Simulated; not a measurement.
# EuMn2P2: which magnetic order is lowest

Aim: find out whether EuMn2P2 carries moments, and which collinear order costs least.

Method: PBE with U = 6 eV on Eu f; plane-wave spin-polarised DFT, collinear, default PAW files, self-consistent single point.

In doubt: warnings of the run leave room for a lower electronic state, so energies may not be the lowest and differences between runs may mislead.

### 1. Set-up

It takes space group P-3m1 (No. 164, trigonal). Conventional cell: a = 4.143 Å, b = 4.143 Å, c = 7.034 Å, α = 90.00°, β = 90.00°, γ = 120.00°. Nearest to Eu lie 6 P at 3.01 Å. Mn has 4 P at 2.53 to 2.54 Å nearest. Nearest to P lie 4 Mn at 2.53 to 2.54 Å and 3 Eu at 3.01 Å. Farther neighbours are not listed.

As a file:

```cif
data_structure
_symmetry_space_group_name_H-M 'P 1'
_symmetry_Int_Tables_number 1
_cell_length_a 4.1430
_cell_length_b 4.1430
_cell_length_c 7.0340
_cell_angle_alpha 90.000
_cell_angle_beta 90.000
_cell_angle_gamma 120.000
_cell_volume 104.56
loop_
_atom_site_label
_atom_site_type_symbol
_atom_site_fract_x
_atom_site_fract_y
_atom_site_fract_z
_atom_site_occupancy
Eu1 Eu 0.00000 0.00000 0.00000 1
Mn2 Mn 0.33333 0.66667 0.62000 1
Mn3 Mn 0.66667 0.33333 0.38000 1
P4 P 0.33333 0.66667 0.26000 1
P5 P 0.66667 0.33333 0.74000 1
```

### 2. Run 1 (ferro +++)

A self-consistent run from these starting moments shows which magnetic state they lead to.

All moments start parallel, the simplest order.

Contents of input.yaml:

```yaml
crystal:
  lattice:
    - [4.143, 0.0, 0.0]
    - [-2.0715, 3.5879432479, 0.0]
    - [0.0, 0.0, 7.034]
  atoms:
    - { symbol: Eu, position: [0.0, 0.0, 0.0], spin: 7.0 }
    - { symbol: Mn, position: [0.3333333333, 0.6666666667, 0.62], spin: 3.5 }
    - { symbol: Mn, position: [0.6666666667, 0.3333333333, 0.38], spin: 3.5 }
    - { symbol: P, position: [0.3333333333, 0.6666666667, 0.26] }
    - { symbol: P, position: [0.6666666667, 0.3333333333, 0.74] }
magnetization:
  spin_polarized: true
kpoints:
  mp_grid: { grid: [10, 10, 6] }
hamiltonian:
  xc: pbe
  hubbard:
    sites: [{ species: Eu, l: f, u_eff: 6.0 }]
    projectors: ortho-atomic
scf:
  occupations: { method: fermi_dirac, width: 0.1 }
checkpoint:
  write: ground.run
  compress: false
  write_wavefunctions: false
  write_every: 100000
```

The run is started by

```sh
$ dft run input.yaml --threads 4 --pin off --max-ram 8192MiB --backend cpu --events-out ev --progress --plain --runs-dir out
```

Numbers of over 12 decimals in the logs are rounded to 6 here.

Log:

```text
Engine: dft, aarch64-unknown-linux-gnu
Pseudopotentials: kind: paw
Pseudopotential: Eu, paw, valence charge 17, recommended cutoff 420 eV (normal), Eu.paw
Pseudopotential: Mn, paw, valence charge 15, recommended cutoff 420 eV (normal), Mn.paw
Pseudopotential: P, paw, valence charge 5, recommended cutoff 420 eV (normal), P.paw
Functional definition: PBE
  parameter kappa = 0.804
  parameter beta = 0.066725
  exchange = pbe_x(kappa = kappa, mu = beta*pi^2/3)
  correlation = pbe_c(beta = beta)
Crystal: 5 atoms, lattice volume = 104.559 Å³
Basis set: ecut = 420 eV, 2027 PW (Γ)
Bands: 43, of which v1, the nominal top of the filled ones, is band 29 counted from 1 (28 counted from 0)
Symmetry: 12 space group operations
Space group: P-3m1 (ITA 164), of the structure as read, at distance tolerance 4.7e-5 Å
Magnetic group: BNS 164.85 (UNI 1315), of the structure as read, at distance tolerance 4.7e-5 Å
k-points: 72 of 600
Non-local potential: Eu, projectors of the file, l = 0: 3, l = 1: 2, l = 2: 2, l = 3: 3
Non-local potential: Mn, projectors of the file, l = 0: 3, l = 1: 2, l = 2: 3, l = 3: 1
Non-local potential: P, projectors of the file, l = 0: 2, l = 1: 2, l = 2: 2
PAW form: soft (Blöchl's): semilocal exchange-correlation on the pseudo side does not see the compensation charge
PAW one-centre angular grid: Eu, 590 points (default); XC on 64 Gauss nodes
PAW one-centre angular grid: Mn, 590 points (default); XC on 64 Gauss nodes
PAW one-centre angular grid: P, 110 points (default); XC on 64 Gauss nodes
Initial density: superposition of atomic densities (chi_scale 0.1, normalization cell)
Starting moments: Σ|m| = 7 μB on 2 of 5 sites
Initial wavefunctions: pseudopotential atomic-orbital guess
Functional: x = pbe(κ = 0.804, μ = 0.219515), c = pbe(β = 0.066725)
SCF iter   1: F=—  HF=-18076.185815 eV  |F-HF|=—  |Δ(HF+E_count)|=         —  Δρ=3.73e-2 (↑3.73e-2 ↓2.90e-2)  dr2=1.97e0  dr2_m=5.70e-1  M=13.875 μB ∫|m|=14.157 μB  β_m=0.30  ethr=3.10e-3  ⟨swp⟩=6.6  Hψ=24724  notcnv=0  defer=8
preconditioner: auto → Kerker (q_TF=auto, 2.466 Å⁻¹)  [metal: Δε(μ)=0.003 eV  Ē_g=9.802 eV  σ=0.100 eV  W_gap=0.01  n_scr=22 (ndim 8)  ℏωp=22.7 eV  f_vac=0.000  D(μ)=7.06/eV (n_scr^D=66)]
spin=Collinear: Kerker preconditioning applied to the charge; magnetization (m = ρ↑ − ρ↓) channel mixes plain (no charge-response kernel on spin).
SCF iter   2: F=—  HF=-18076.608940 eV  |F-HF|=—  |Δ(HF+E_count)|=   4.23e-1  Δρ=3.73e-2 (↑3.73e-2 ↓2.12e-2)  dr2=2.06e0  dr2_m=4.35e-1  M=14.276 μB ∫|m|=14.585 μB  β_m=0.65  ethr=3.10e-3  ⟨swp⟩=2.8  Hψ=10823  notcnv=0  defer=1
SCF iter   3: F=—  HF=-18077.936359 eV  |F-HF|=—  |Δ(HF+E_count)|=    1.33e0  Δρ=1.42e-2 (↑1.42e-2 ↓1.09e-2)  dr2=3.89e-1  dr2_m=6.42e-2  M=14.123 μB ∫|m|=14.548 μB  β_m=0.66  ethr=3.10e-3  ⟨swp⟩=4.4  Hψ=17254  notcnv=0  defer=2
SCF iter   4: F=—  HF=-18077.845231 eV  |F-HF|=—  |Δ(HF+E_count)|=   9.11e-2  Δρ=5.68e-3 (↑5.68e-3 ↓4.93e-3)  dr2=1.40e-1  dr2_m=7.42e-3  M=14.298 μB ∫|m|=14.764 μB  β_m=0.68  ethr=6.83e-4  ⟨swp⟩=4.5  Hψ=12908  notcnv=0  defer=12
SCF iter   5: F=—  HF=-18077.837926 eV  |F-HF|=—  |Δ(HF+E_count)|=   7.30e-3  Δρ=2.28e-3 (↑2.28e-3 ↓2.22e-3)  dr2=2.64e-2  dr2_m=1.11e-3  M=14.327 μB ∫|m|=14.831 μB  β_m=0.84  ethr=2.46e-4  ⟨swp⟩=3.8  Hψ=12680  notcnv=0  defer=3
SCF iter   6: F=—  HF=-18077.863602 eV  |F-HF|=—  |Δ(HF+E_count)|=   2.57e-2  Δρ=2.83e-3 (↑2.55e-3 ↓2.83e-3)  dr2=3.74e-2  dr2_m=3.09e-4  M=14.269 μB ∫|m|=14.802 μB  β_m=0.77  ethr=4.63e-5  ⟨swp⟩=2.6  Hψ=11623  notcnv=0
SCF iter   7: F=—  HF=-18077.859450 eV  |F-HF|=—  |Δ(HF+E_count)|=   4.15e-3  Δρ=1.87e-3 (↑1.87e-3 ↓6.11e-4)  dr2=5.91e-3  dr2_m=7.96e-4  M=14.301 μB ∫|m|=14.832 μB  β_m=0.81  ethr=4.63e-5  ⟨swp⟩=2.6  Hψ=9250  notcnv=0  defer=2
SCF iter   8: F=—  HF=-18077.862218 eV  |F-HF|=—  |Δ(HF+E_count)|=   2.77e-3  Δρ=1.56e-3 (↑1.56e-3 ↓7.21e-4)  dr2=5.01e-3  dr2_m=6.26e-4  M=14.280 μB ∫|m|=14.811 μB  β_m=0.78  ethr=1.04e-5  ⟨swp⟩=2.7  Hψ=10957  notcnv=0  defer=1
SCF iter   9: F=—  HF=-18077.863492 eV  |F-HF|=—  |Δ(HF+E_count)|=   1.27e-3  Δρ=6.75e-4 (↑6.75e-4 ↓1.80e-4)  dr2=6.73e-4  dr2_m=1.16e-4  M=14.273 μB ∫|m|=14.804 μB  β_m=0.89  ethr=8.78e-6  ⟨swp⟩=2.6  Hψ=10810  notcnv=0  defer=1
SCF iter  10: F=—  HF=-18077.863751 eV  |F-HF|=—  |Δ(HF+E_count)|=   2.59e-4  Δρ=2.64e-4 (↑2.64e-4 ↓9.66e-5)  dr2=1.31e-4  dr2_m=1.54e-5  M=14.268 μB ∫|m|=14.799 μB  β_m=0.82  ethr=1.18e-6  ⟨swp⟩=2.3  Hψ=11350  notcnv=0  defer=2
Initial density: handed on by an earlier stage of this run
Starting moments: Σ|m| = 7 μB on 2 of 5 sites; this step starts from the density that it was given
[...]
iteration 1: the SCF starts in the orbital order of the open f shells that the search before it chose, by its bands or by converging an SCF in each of two, with that order's moments; no other order was found more than 0.2 meV higher (one found slightly lower counts as degenerate)
preconditioner: auto → Kerker (q_TF=auto, 2.466 Å⁻¹)  [metal: Δε(μ)=0.002 eV  Ē_g=9.623 eV  σ=0.100 eV  W_gap=0.00  n_scr=22 (ndim 8)  ℏωp=22.7 eV  f_vac=0.001  D(μ)=6.15/eV (n_scr^D=66)]
spin=Collinear: Kerker preconditioning applied to the charge; magnetization (m = ρ↑ − ρ↓) channel mixes plain (no charge-response kernel on spin).
[...]
SCF iter  15: F=—  HF=-18077.812942 eV  |F-HF|=—  |Δ(HF+E_count)|=   1.84e-2  Δρ=1.59e-2 (↑1.59e-2 ↓6.60e-3)  dr2=1.37e-1  dr2_m=1.15e-1  M=0.467 μB ∫|m|=13.942 μB  β_m=0.60  ethr=2.59e-5  ⟨swp⟩=2.0  Hψ=10830  notcnv=0  defer=544
SCF iter  16: F=—  HF=-18077.822943 eV  |F-HF|=—  |Δ(HF+E_count)|=   1.00e-2  Δρ=9.58e-3 (↑9.58e-3 ↓6.17e-3)  dr2=2.46e-2  dr2_m=5.75e-2  M=0.243 μB ∫|m|=14.153 μB  β_m=0.60  ethr=2.59e-5  ⟨swp⟩=2.5  Hψ=11289  notcnv=0  defer=532
SCF iter  17: F=—  HF=-18077.838932 eV  |F-HF|=—  |Δ(HF+E_count)|=   1.60e-2  Δρ=3.60e-3 (↑3.60e-3 ↓1.42e-3)  dr2=7.57e-3  dr2_m=5.44e-3  M=-0.045 μB ∫|m|=14.416 μB  β_m=0.98  ethr=2.59e-5  ⟨swp⟩=2.0  Hψ=9806  notcnv=0  defer=517
SCF iter  18: F=—  HF=-18077.840214 eV  |F-HF|=—  |Δ(HF+E_count)|=   1.28e-3  Δρ=5.94e-4 (↑5.94e-4 ↓2.99e-4)  dr2=2.89e-4  dr2_m=1.64e-4  M=-0.137 μB ∫|m|=14.504 μB  β_m=0.99  ethr=1.33e-5  ⟨swp⟩=2.0  Hψ=8176  notcnv=0  defer=519
SCF iter  19: F=—  HF=-18077.840340 eV  |F-HF|=—  |Δ(HF+E_count)|=         —  Δρ=9.75e-5 (↑8.48e-5 ↓9.75e-5)  dr2=3.14e-5  dr2_m=2.63e-6  M=-0.105 μB ∫|m|=14.479 μB  ethr=5.07e-7  ⟨swp⟩=2.6  Hψ=9137  notcnv=0  defer=519
Mixer restart at iter 19: flushing history
SCF iter  20: F=—  HF=-18077.863878 eV  |F-HF|=—  |Δ(HF+E_count)|=         —  Δρ=1.11e-5 (↑6.58e-6 ↓1.11e-5)  dr2=1.36e-7  dr2_m=5.32e-8  M=14.265 μB ∫|m|=14.795 μB  β_m=0.99  ethr=4.53e-9  ⟨swp⟩=5.4  Hψ=17729  notcnv=1  defer=37
SCF iter  21: F=—  HF=-18077.863879 eV  |F-HF|=—  |Δ(HF+E_count)|=   1.17e-7  Δρ=1.65e-5 (↑1.65e-5 ↓4.83e-6)  dr2=3.90e-7  dr2_m=3.81e-8  M=14.265 μB ∫|m|=14.795 μB  β_m=0.99  ethr=2.39e-10  ⟨swp⟩=2.0  Hψ=11371  notcnv=0  defer=28
SCF iter  22: F=—  HF=-18077.863879 eV  |F-HF|=—  |Δ(HF+E_count)|=   4.96e-8  Δρ=1.78e-5 (↑9.03e-6 ↓1.78e-5)  dr2=8.60e-7  dr2_m=2.82e-8  M=14.264 μB ∫|m|=14.795 μB  β_m=0.77  ethr=2.39e-10  ⟨swp⟩=2.0  Hψ=10548  notcnv=0  defer=28
SCF iter  23: F=-18077.863878 eV  HF=-18077.863879 eV  |F-HF|=3.52e-8  |Δ(HF+E_count)|=   6.55e-8  Δρ=4.72e-6 (↑2.27e-6 ↓4.72e-6)  dr2=3.28e-8  dr2_m=8.82e-9  M=14.264 μB ∫|m|=14.795 μB  ethr=1.75e-10  ⟨swp⟩=1.5  Hψ=17340  notcnv=0
SCF 1 converged in 23 iterations: F = -18077.863878 eV  dr2 = 3.28e-8
  greatest PAW one-centre occupation: 1.002 electrons in one spin orbital (limit 2), on the Mn atom at site 2 (counted from 0), in its partial waves of l = 1
WARN: an SCF from ferrimagnetic starting moments (7.00, -3.50, 3.50, 0.00, 0.00 Bohr magnetons, atom by atom) was not made, by what the run has read of turns of its moments that order reads lower: the deck asks for what bars it, or types moments that do (magnetization.spin_polarized, in the input reference, names some of the keys), or the run goes by scf.lower_state_search: light, the default, which as a rule tries one only behind a close that has lost an order of both signs, or on which an open d or half-filled 4f shell of a PAW file has lost a moment that was set nearer to Hund's than to what is left; [rest of the remark cut]
SCF converged after 33 iterations (10 of them in the search for the orbital order of the open f shells)
Magnetization: 14.2642 μB (35.6321 up, 21.3679 down)
Absolute magnetization: 14.7961 μB (∫|ρ↑−ρ↓|, with the PAW one-centre terms)
Spin contamination: 0.2337 ħ² per cell (⟨S²⟩ above its minimum at these occupations)
Per-site moments (μB) at R_I (Å): [(6.877507, 1.242039), (3.362706, 1.044549), (3.362706, 1.044549), (-0.106076, 1.044549), (-0.106076, 1.044549)]
Free energy (F): -18077.863878 eV
Harris-Foulkes:  -18077.863879 eV  (|F-HF|=3.52e-8)
Internal energy: -18077.671805 eV  (E = F + TS)
E sigma→0 (E₀):  -18077.767841 eV
Entropy (-TS):   -0.192074 eV (-38.415 meV/atom)
Fermi energy:    10.160183 eV
--- Per-component energies (eV) ---
  E_band       = -603.699572
  E_kinetic    = 1092.104450
  E_local      = -7106.141049  (includes V_loc(G=0)·N_el)
  E_nonlocal   = 1039.475657
  E_hartree    = 2924.825052
  E_xc         = -523.397293
  E_vxc        = -609.804319  (∫ρ·V_xc dr)
  E_hubbard    = 0.288207  (on-site DFT+U / exact-exchange correction)
  E_vhub       = -20.194171  (the Hubbard potential's part of the band-sum identity)
  E_paw        = -10136.305456  (= ΣΔE_a)
  E_vpaw       = -848.776504  (= ΣTr[D̂ρ^β])
  E_aug_tail   = -0.000014  (compensation charges beyond the density's cutoff)
  E_ewald      = -5368.521358
  E_smearing   = -0.192074  (= −TS)
  E_closure    = 0.000000  (closes the sum)
  Σ components = -18077.863878   (vs F -18077.863878, Δ=0.00e0)
Occupation matrices written to <dir>
```

It took 36 s on 4 threads of Arm Neoverse V2, shared host; peak memory 1 GiB.

In the SCF lines HF is the Harris–Foulkes energy and dr2 the Hartree energy of the density residual, in eV; the loop may stop once dr2 is under the threshold and the program's other checks hold. Hψ counts applications of the Hamiltonian.

Site moment by atom:

| atom | site moment (μB) |
| --- | --- |
| Eu1 | 6.88 |
| Mn2 | 3.36 |
| Mn3 | 3.36 |
| P4 | -0.11 |
| P5 | -0.11 |

The run ends ferromagnetic, with moments up to 6.88 μB.

(Part 1 of 2 ends here.)

[Logs and program files are shortened in this print: banners, set-up blocks, solver, clock and traceback lines can be left out without a mark of their own.]

[Logs are printed without paths, hosts, clocks, repeated set-up lines and the standing remarks that a program may print on its own settings, such as how far it seeks lower states.]

[Hosts, paths, dates, database ids (printed as entryN), source tags and the programs' standing remarks are cut or masked in the printed files.]

[Where a cell is said to come from a database of computed structures, the database is the Materials Project.]
